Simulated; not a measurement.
## GdBr: which magnetic order is lowest

Wanted: the moments of GdBr and the energy of each order that was tried.

Main program and level: unnamed code; PBEsol with U = 6 eV on Gd f; plane-wave spin-polarised DFT, collinear, default PAW files, self-consistent single point.

### Step 1. Starting point

Symmetry: P-3m1, No. 164, trigonal system. The conventional cell has a = 3.864 Å, b = 3.864 Å, c = 10.073 Å, α = 90.00°, β = 90.00°, γ = 120.00°. Nearest to Gd lie 3 Br at 2.95 Å. Nearest to Br lie 3 Gd at 2.95 Å. Farther neighbours and most contacts between anions are not listed.

### Step 2. Run 1 (ferro ++)

A self-consistent run from these starting moments shows which magnetic state they lead to.

All moments start parallel, the simplest order.

Input file input.yaml:

```yaml
crystal:
  lattice:
    - [3.8642057013, 0.0, 0.0]
    - [-1.9321028506, 3.3465003027, 0.0]
    - [0.0, 0.0, 10.07333812]
  atoms:
    - { symbol: Gd, position: [0.66666667, 0.33333333, 0.85941043], spin: 7.0 }
    - { symbol: Gd, position: [0.33333333, 0.66666667, 0.14058957], spin: 7.0 }
    - { symbol: Br, position: [0.66666667, 0.33333333, 0.33186512] }
    - { symbol: Br, position: [0.33333333, 0.66666667, 0.66813488] }
magnetization:
  spin_polarized: true
kpoints:
  mp_grid: { grid: [8, 8, 4] }
hamiltonian:
  xc: pbesol
  hubbard:
    sites: [{ species: Gd, l: f, u_eff: 6.0 }]
    projectors: ortho-atomic
scf:
  occupations: { method: fermi_dirac, width: 0.05 }
  lower_state_search: "off"
checkpoint:
  write: ground.run
  compress: false
  write_wavefunctions: false
  write_every: 100000
```

Started as:

```console
$ dft run input.yaml --threads 4 --pin off --max-ram 8192MiB --backend cpu --events-out ev --progress --plain --runs-dir out
```

Numbers of over 12 decimals in the logs are rounded to 6 here.

Output:

```text
Engine: dft, aarch64-unknown-linux-gnu
Pseudopotentials: kind: paw
Pseudopotential: Gd, paw, valence charge 18, recommended cutoff 420 eV (normal), Gd.paw
Pseudopotential: Br, paw, valence charge 7, recommended cutoff 420 eV (normal), Br.paw
Functional definition: PBEsol
  exchange = pbesol_x
  correlation = pbesol_c
Crystal: 4 atoms, lattice volume = 130.264 Å³
Basis set: ecut = 420 eV, 2553 PW (Γ)
Bands: 39, of which v1, the nominal top of the filled ones, is band 25 counted from 1 (24 counted from 0)
Symmetry: 12 space group operations
Space group: P-3m1 (ITA 164), of the structure as read, at distance tolerance 5.1e-5 Å
Magnetic group: BNS 164.85 (UNI 1315), of the structure as read, at distance tolerance 5.1e-5 Å
k-points: 35 of 256
Non-local potential: Gd, projectors of the file, l = 0: 3, l = 1: 2, l = 2: 2, l = 3: 3
Non-local potential: Br, projectors of the file, l = 0: 2, l = 1: 2, l = 2: 2
PAW form: soft (Blöchl's): semilocal exchange-correlation on the pseudo side does not see the compensation charge
PAW frozen core: Gd, regenerated for the run's functional, and the local potential with it (the file was generated under x = pbe(κ = 0.804, μ = 0.219515), c = pbe(β = 0.066725))
PAW frozen core: Br, regenerated for the run's functional, and the local potential with it (the file was generated under x = pbe(κ = 0.804, μ = 0.219515), c = pbe(β = 0.066725))
PAW one-centre angular grid: Gd, 590 points (default); XC on 64 Gauss nodes
PAW one-centre angular grid: Br, 110 points (default); XC on 64 Gauss nodes
Initial density: superposition of atomic densities (chi_scale 0.1, normalization cell, long waves kept whole (reshape's long-wave potential 1.99 eV rms))
Starting moments: Σ|m| = 14 μB on 2 of 4 sites
Initial wavefunctions: pseudopotential atomic-orbital guess
Functional: x = pbesol(κ = 0.804, μ = 0.123457), c = pbesol(β = 0.046)
SCF iter   1: F=—  HF=-23972.638802 eV  |F-HF|=—  |Δ(HF+E_count)|=         —  Δρ=2.22e-1 (↑2.06e-1 ↓2.22e-1)  dr2=9.45e2  dr2_m=4.44e0  M=10.110 μB ∫|m|=10.111 μB  β_m=0.30  ethr=3.10e-3  ⟨swp⟩=8.5  Hψ=13311  notcnv=0  defer=2
preconditioner: auto → Kerker (q_TF=auto, 2.326 Å⁻¹)  [metal: Δε(μ)=0.002 eV  Ē_g=7.472 eV  σ=0.050 eV  W_gap=0.01  n_scr=36 (ndim 8)  ℏωp=19.0 eV  f_vac=0.035  D(μ)=46.05/eV (n_scr^D=1116)]
spin=Collinear: Kerker preconditioning applied to the charge; magnetization (m = ρ↑ − ρ↓) channel mixes plain (no charge-response kernel on spin).
SCF iter   2: F=—  HF=-23963.815371 eV  |F-HF|=—  |Δ(HF+E_count)|=    8.82e0  Δρ=2.52e-1 (↑1.01e-1 ↓2.52e-1)  dr2=1.76e2  dr2_m=9.82e0  M=12.221 μB ∫|m|=12.950 μB  β_m=1.00  ethr=3.10e-3  ⟨swp⟩=9.0  Hψ=11268  notcnv=0  defer=267
SCF iter   3: F=—  HF=-23935.098641 eV  |F-HF|=—  |Δ(HF+E_count)|=    2.87e1  Δρ=1.28e-1 (↑9.77e-2 ↓1.28e-1)  dr2=7.07e1  dr2_m=1.41e1  M=14.931 μB ∫|m|=15.371 μB  β_m=1.00  ethr=3.10e-3  ⟨swp⟩=6.8  Hψ=11821  notcnv=0  defer=135
SCF iter   4: F=—  HF=-23931.469596 eV  |F-HF|=—  |Δ(HF+E_count)|=    3.63e0  Δρ=1.50e-1 (↑2.83e-2 ↓1.50e-1)  dr2=6.28e1  dr2_m=5.06e0  M=11.899 μB ∫|m|=12.073 μB  β_m=0.30  ethr=3.10e-3  ⟨swp⟩=4.6  Hψ=8466  notcnv=0  defer=155
SCF iter   5: F=—  HF=-23933.361998 eV  |F-HF|=—  |Δ(HF+E_count)|=    1.89e0  Δρ=5.75e-2 (↑2.35e-2 ↓5.75e-2)  dr2=1.27e1  dr2_m=7.62e-1  M=15.424 μB ∫|m|=15.517 μB  β_m=1.00  ethr=3.10e-3  ⟨swp⟩=7.1  Hψ=10059  notcnv=0  defer=150
SCF iter   6: F=—  HF=-23932.277321 eV  |F-HF|=—  |Δ(HF+E_count)|=    1.08e0  Δρ=3.06e-2 (↑2.65e-2 ↓3.06e-2)  dr2=5.14e0  dr2_m=2.31e-2  M=15.613 μB ∫|m|=15.695 μB  β_m=1.00  ethr=3.10e-3  ⟨swp⟩=7.9  Hψ=8421  notcnv=0  defer=148
SCF iter   7: F=—  HF=-23931.924489 eV  |F-HF|=—  |Δ(HF+E_count)|=   3.53e-1  Δρ=1.30e-2 (↑1.11e-2 ↓1.30e-2)  dr2=8.89e-1  dr2_m=5.63e-2  M=15.789 μB ∫|m|=15.869 μB  β_m=1.00  ethr=3.10e-3  ⟨swp⟩=7.0  Hψ=9222  notcnv=0  defer=130
SCF iter   8: F=—  HF=-23932.831896 eV  |F-HF|=—  |Δ(HF+E_count)|=   9.07e-1  Δρ=1.34e-2 (↑1.34e-2 ↓7.07e-3)  dr2=6.82e-1  dr2_m=2.03e-2  M=15.893 μB ∫|m|=15.988 μB  β_m=1.00  ethr=1.78e-3  ⟨swp⟩=6.0  Hψ=7524  notcnv=0  defer=148
SCF iter   9: F=—  HF=-23933.091028 eV  |F-HF|=—  |Δ(HF+E_count)|=   2.59e-1  Δρ=1.06e-2 (↑1.06e-2 ↓4.43e-3)  dr2=3.41e-1  dr2_m=2.66e-2  M=15.914 μB ∫|m|=16.007 μB  β_m=1.00  ethr=1.36e-3  ⟨swp⟩=5.4  Hψ=7020  notcnv=0  defer=91
SCF iter  10: F=—  HF=-23933.233751 eV  |F-HF|=—  |Δ(HF+E_count)|=   1.43e-1  Δρ=2.72e-3 (↑2.72e-3 ↓1.18e-3)  dr2=2.72e-2  dr2_m=1.85e-3  M=15.905 μB ∫|m|=15.995 μB  β_m=1.00  ethr=6.82e-4  ⟨swp⟩=5.5  Hψ=6879  notcnv=0  defer=92
[...]
Mixer restart at iter 11: flushing history
spin-set hold released at iteration 11 (site moments contracting): the magnetisation degrees of freedom join the quasi-Newton model from the next iteration; the mixer history was flushed
SCF iter  12: F=—  HF=-23933.361863 eV  |F-HF|=—  |Δ(HF+E_count)|=   2.90e-2  Δρ=2.76e-3 (↑2.76e-3 ↓1.16e-3)  dr2=2.14e-2  dr2_m=1.05e-3  M=15.908 μB ∫|m|=15.998 μB  β_m=0.54  ethr=5.44e-5  ⟨swp⟩=3.9  Hψ=5945  notcnv=0  defer=110
SCF iter  13: F=—  HF=-23933.402307 eV  |F-HF|=—  |Δ(HF+E_count)|=   4.04e-2  Δρ=5.44e-4 (↑4.84e-4 ↓5.44e-4)  dr2=2.24e-3  dr2_m=3.62e-5  M=15.898 μB ∫|m|=15.987 μB  β_m=0.56  ethr=4.28e-5  ⟨swp⟩=3.7  Hψ=5632  notcnv=0  defer=108
SCF iter  14: F=—  HF=-23933.403658 eV  |F-HF|=—  |Δ(HF+E_count)|=   1.35e-3  Δρ=2.69e-4 (↑2.69e-4 ↓2.38e-4)  dr2=5.27e-4  dr2_m=3.22e-5  M=15.896 μB ∫|m|=15.985 μB  β_m=0.78  ethr=4.48e-6  ⟨swp⟩=3.1  Hψ=5221  notcnv=0  defer=109
SCF iter  15: F=—  HF=-23933.404087 eV  |F-HF|=—  |Δ(HF+E_count)|=   4.29e-4  Δρ=8.91e-5 (↑6.54e-5 ↓8.91e-5)  dr2=7.11e-5  dr2_m=1.67e-6  M=15.896 μB ∫|m|=15.985 μB  β_m=0.89  ethr=1.05e-6  ⟨swp⟩=2.0  Hψ=4515  notcnv=0  defer=108
SCF iter  16: F=—  HF=-23933.404149 eV  |F-HF|=—  |Δ(HF+E_count)|=   6.14e-5  Δρ=3.09e-5 (↑2.92e-5 ↓3.09e-5)  dr2=1.62e-5  dr2_m=4.41e-8  M=15.896 μB ∫|m|=15.985 μB  β_m=0.94  ethr=1.42e-7  ⟨swp⟩=2.0  Hψ=3860  notcnv=0  defer=108
SCF iter  17: F=—  HF=-23933.404167 eV  |F-HF|=—  |Δ(HF+E_count)|=   1.79e-5  Δρ=1.24e-5 (↑1.12e-5 ↓1.24e-5)  dr2=4.90e-6  dr2_m=2.56e-9  M=15.897 μB ∫|m|=15.985 μB  β_m=0.97  ethr=3.23e-8  ⟨swp⟩=2.0  Hψ=4376  notcnv=0  defer=108
SCF iter  18: F=—  HF=-23933.404169 eV  |F-HF|=—  |Δ(HF+E_count)|=   2.44e-6  Δρ=5.66e-6 (↑5.16e-6 ↓5.66e-6)  dr2=2.26e-6  dr2_m=1.35e-9  M=15.896 μB ∫|m|=15.985 μB  β_m=0.99  ethr=9.81e-9  ⟨swp⟩=2.0  Hψ=3169  notcnv=0  defer=108
SCF iter  19: F=—  HF=-23933.404169 eV  |F-HF|=—  |Δ(HF+E_count)|=   9.86e-8  Δρ=3.78e-6 (↑3.78e-6 ↓2.26e-6)  dr2=2.58e-7  dr2_m=2.04e-9  M=15.896 μB ∫|m|=15.985 μB  β_m=0.99  ethr=4.51e-9  ⟨swp⟩=2.0  Hψ=3202  notcnv=0  defer=108
SCF iter  20: F=-23933.404169 eV  HF=-23933.404169 eV  |F-HF|=4.37e-9  |Δ(HF+E_count)|=   3.52e-8  Δρ=9.24e-7 (↑9.24e-7 ↓9.08e-7)  dr2=9.14e-9  dr2_m=4.65e-11  M=15.896 μB ∫|m|=15.985 μB  ethr=2.00e-10  ⟨swp⟩=12.0  Hψ=14600  notcnv=0
SCF 1 converged in 20 iterations: F = -23933.404169 eV  dr2 = 9.14e-9
  greatest PAW one-centre occupation: 0.999 electrons in one spin orbital (limit 2), on the Gd atom at site 1 (counted from 0), in its partial waves of l = 0
SCF converged after 20 iterations
Magnetization: 15.8963 μB (32.9482 up, 17.0518 down)
Absolute magnetization: 15.9850 μB (∫|ρ↑−ρ↓|, with the PAW one-centre terms)
Spin contamination: 0.0222 ħ² per cell (⟨S²⟩ above its minimum at these occupations)
Per-site moments (μB) at R_I (Å): [(7.343686, 1.215991), (7.343686, 1.215991), (-0.00601405, 1.215991), (-0.00601405, 1.215991)]
Free energy (F): -23933.404169 eV
Harris-Foulkes:  -23933.404169 eV  (|F-HF|=4.37e-9)
Internal energy: -23933.387327 eV  (E = F + TS)
E sigma→0 (E₀):  -23933.395748 eV
Entropy (-TS):   -0.016842 eV (-4.210 meV/atom)
Fermi energy:    8.510783 eV
--- Per-component energies (eV) ---
  E_band       = -265.471302
  E_kinetic    = 1076.446907
  E_local      = -6573.758384  (includes V_loc(G=0)·N_el)
  E_nonlocal   = 716.326576
  E_hartree    = 2750.838219
  E_xc         = -987.578478
  E_vxc        = -713.971765  (∫ρ·V_xc dr)
  E_hubbard    = 0.120201  (on-site DFT+U / exact-exchange correction)
  E_vhub       = -41.799334  (the Hubbard potential's part of the band-sum identity)
  E_paw        = -17095.749504  (= ΣΔE_a)
  E_vpaw       = -230.386694  (= ΣTr[D̂ρ^β])
  E_aug_tail   = -0.000000  (compensation charges beyond the density's cutoff)
  E_ewald      = -3821.539746
  E_core_change = 1.506882  (= ΣΔE_core)
  E_smearing   = -0.016842  (= −TS)
  E_closure    = -0.000000  (closes the sum)
  Σ components = -23933.404169   (vs F -23933.404169, Δ=0.00e0)
Occupation matrices written to <dir>
```

Run time: 14 s. Hardware: 4 threads of Arm Neoverse V1, shared host; peak memory 0.66 GiB.

Site moment by atom:

```
atom  site moment (μB)
 Gd1              7.34
 Gd2              7.34
 Br3             -0.01
 Br4             -0.01
```

The run ends ferromagnetic, with moments up to 7.34 μB.

### Step 3. Order 2, typed as antiferro +−

Opposed moments come next; the k mesh has the same density, so that energies compare.

input.yaml, the sections that differ from step 2:

```yaml
crystal:
  lattice:
    - [3.8642057013, 0.0, 0.0]
    - [-1.9321028506, 3.3465003027, 0.0]
    - [0.0, 0.0, 10.07333812]
  atoms:
    - { symbol: Gd, position: [0.66666667, 0.33333333, 0.85941043], spin: 7.0 }
    - { symbol: Gd, position: [0.33333333, 0.66666667, 0.14058957], spin: -7.0 }
    - { symbol: Br, position: [0.66666667, 0.33333333, 0.33186512] }
    - { symbol: Br, position: [0.33333333, 0.66666667, 0.66813488] }
output:
  write_density: true
  write_potential: true
  elf: true
  volumetric_format: npy
# magnetization, kpoints, hamiltonian, scf, checkpoint: as in step 2
```

Output:

```text
[...]
Crystal: 4 atoms, lattice volume = 130.264 Å³
Basis set: ecut = 420 eV, 2553 PW (Γ)
Bands: 39, of which v1, the nominal top of the filled ones, is band 25 counted from 1 (24 counted from 0)
Symmetry: 6 space group operations
[...]
k-points: 35 of 256 (time reversal used)
[...]
Starting moments: Σ|m| = 14 μB on 2 of 4 sites
Starting magnetic order: antiferromagnet; an inversion exchanges its spin sublattices: spin-degenerate at every k-point
[...]
SCF iter   1: F=—  HF=-23972.929533 eV  |F-HF|=—  |Δ(HF+E_count)|=         —  Δρ=2.20e-1 (↑2.20e-1 ↓2.20e-1)  dr2=9.65e2  dr2_m=4.45e0  M=-0.000 μB ∫|m|=9.741 μB  β_m=0.30  ethr=3.10e-3  ⟨swp⟩=7.6  Hψ=13251  notcnv=0  defer=12
[...]
SCF iter  21: F=-23933.248579 eV  HF=-23933.248579 eV  |F-HF|=4.79e-9  |Δ(HF+E_count)|=   2.98e-9  Δρ=4.91e-7 (↑4.91e-7 ↓4.83e-7)  dr2=7.71e-9  dr2_m=4.30e-11  M=-0.000 μB ∫|m|=15.815 μB  ethr=2.00e-10  ⟨swp⟩=13.5  Hψ=14504  notcnv=0
SCF 1 converged in 21 iterations: F = -23933.248579 eV  dr2 = 7.71e-9
[...]
SCF converged after 21 iterations
Magnetization: -0.0000 μB (25.0000 up, 25.0000 down)
Absolute magnetization: 15.8145 μB (∫|ρ↑−ρ↓|, with the PAW one-centre terms)
[...]
Per-site moments (μB) at R_I (Å): [(7.277088, 1.215991), (-7.277088, 1.215991), (0.014226, 1.215991), (-0.014226, 1.215991)]
Free energy (F): -23933.248579 eV
[...]
Internal energy: -23933.231923 eV  (E = F + TS)
E sigma→0 (E₀):  -23933.240251 eV
Entropy (-TS):   -0.016655 eV (-4.164 meV/atom)
Fermi energy:    8.324483 eV
[...]
--- Band table (eV; the first three rows and the last of 70) ---
  k-point 0 ↑: bands = [... 21 lower, 5.1148, 5.1148, 6.2366, 8.1207, 9.3943, 9.3943, 9.9654, 10.3282, ... 10 higher]
  k-point 1 ↑: bands = [... 21 lower, 5.1301, 5.1301, 6.4466, 7.9716, 9.3933, 9.3933, 9.9400, 10.3176, ... 10 higher]
  k-point 2 ↑: bands = [... 21 lower, 5.1412, 5.1412, 6.6958, 7.7721, 9.3923, 9.3923, 9.9229, 10.3071, ... 10 higher]
  k-point 34 ↓: bands = [... 21 lower, 4.1927, 4.2892, 7.6951, 7.7947, 8.6350, 9.6426, 10.3008, 10.8375, ... 10 higher]
Occupation matrices written to <dir>
```

The job ended after 23 s (4 threads; peak memory 0.64 GiB).

Site moment by atom:

```
atom  site moment (μB)
 Gd1              7.28
 Gd2             -7.28
 Br3              0.01
 Br4             -0.01
```

The run ends antiferromagnetic, with moments up to 7.28 μB, 38.9 meV an atom above the first run in free energy.

Spin density in the ac plane at fractional y = 0.333, with atoms of Gd and Br within 0.2 Å of it.

Ten even steps from '0' (0 e/Å³) to '9' (12 e/Å³), each cell a mean:
```
00000000000000
00000000011000
00000001486200
00000001698300
00000000122000
00000000000000
00000000000000
00000000000000
00000000000000
00000000000000
00000000000000
00000000000000
00000000000000
00000000000000
00000000000000
00000000000000
00000000000000
00000000000000
00000000000000
00000000000000
00000000000000
00000000000000
00000000000000
00000000000000
```
Columns run along a (3.9 Å), rows up along c (10.1 Å). Atoms in or near the plane, at fractional coordinates: Gd at (0.67, 0.86), Br at (0.67, 0.33).

Valence density in the ac plane at fractional y = 0.333, with atoms of Gd and Br within 0.2 Å of it. It is the smooth field of the valence electrons, not physical close to the nuclei.

Ten steps, logarithmic in the rise over the least value, from '_' (0 e/Å³) to '@' (12 e/Å³), each cell a mean:
```
..............::------::....
............--++**####++==::
..........::==##@@@@@@%%**--
....__....--++##@@@@@@%%**--
..........::--**##%%%%**==::
............::--======--::..
::::::::::..................
::::----::::..__________....
::::::::::....____________..
............________________
____________________________
____________________________
______________..........____
__________..::----==----::..
..______..::--==++==++====::
....____..::==++==::--====--
::..____..::==++==--==++==--
....__....::--==========--::
............::::------::::..
..::::::::..................
::::----::..................
..::::::::..................
............................
............................
```
Columns run along a (3.9 Å), rows up along c (10.1 Å). Atoms in or near the plane, at fractional coordinates: Gd at (0.67, 0.86), Br at (0.67, 0.33).

ELF in the ac plane at fractional y = 0.333, with atoms of Gd and Br within 0.2 Å of it. It is the smooth field of the valence electrons, not physical close to the nuclei.

Ten even steps from '_' (0.01) to '@' (0.88), each cell a mean:
```
--++**++--....::------::....
..--++==::..--##%%@@%%##==::
..::--::..--**@@%%**##@@%%==
..........--##@@##==**@@%%==
....::::....==%%@@@@@@%%**::
::==++++--....--==++++--....
**##%%%%##==::__________..--
%%%%%%%%%%**==..________--++
##%%%%%%%%**==..________::++
**######**==::__________..--
::--====--..________________
________________......______
__________..--++######**==::
--______::++%%@@@@@@@@@@%%**
++::__..==%%@@@@%%**##@@@@%%
**::__..++%%@@##..____++@@@@
**::__..++%%@@%%--__..**@@@@
--..____::**%%@@%%%%%%@@@@##
..__......::==**########++--
..::--::......::--==----....
..------::....::------::....
..::::::....::==++****==::..
..........::--++******++==--
--------------::::::::::::--
```
Columns run along a (3.9 Å), rows up along c (10.1 Å). Atoms in or near the plane, at fractional coordinates: Gd at (0.67, 0.86), Br at (0.67, 0.33).

(Continued in part 2 of 2.)

[Logs and program files are shortened in this print: banners, set-up blocks, solver, clock and traceback lines can be left out without a mark of their own.]

[Logs are printed without paths, hosts, clocks, repeated set-up lines and the standing remarks that a program may print on its own settings, such as how far it seeks lower states.]

[Hosts, paths, dates, database ids (printed as entryN), source tags and the programs' standing remarks are cut or masked in the printed files.]

[Where a cell is said to come from a database of computed structures, the database is the Materials Project.]
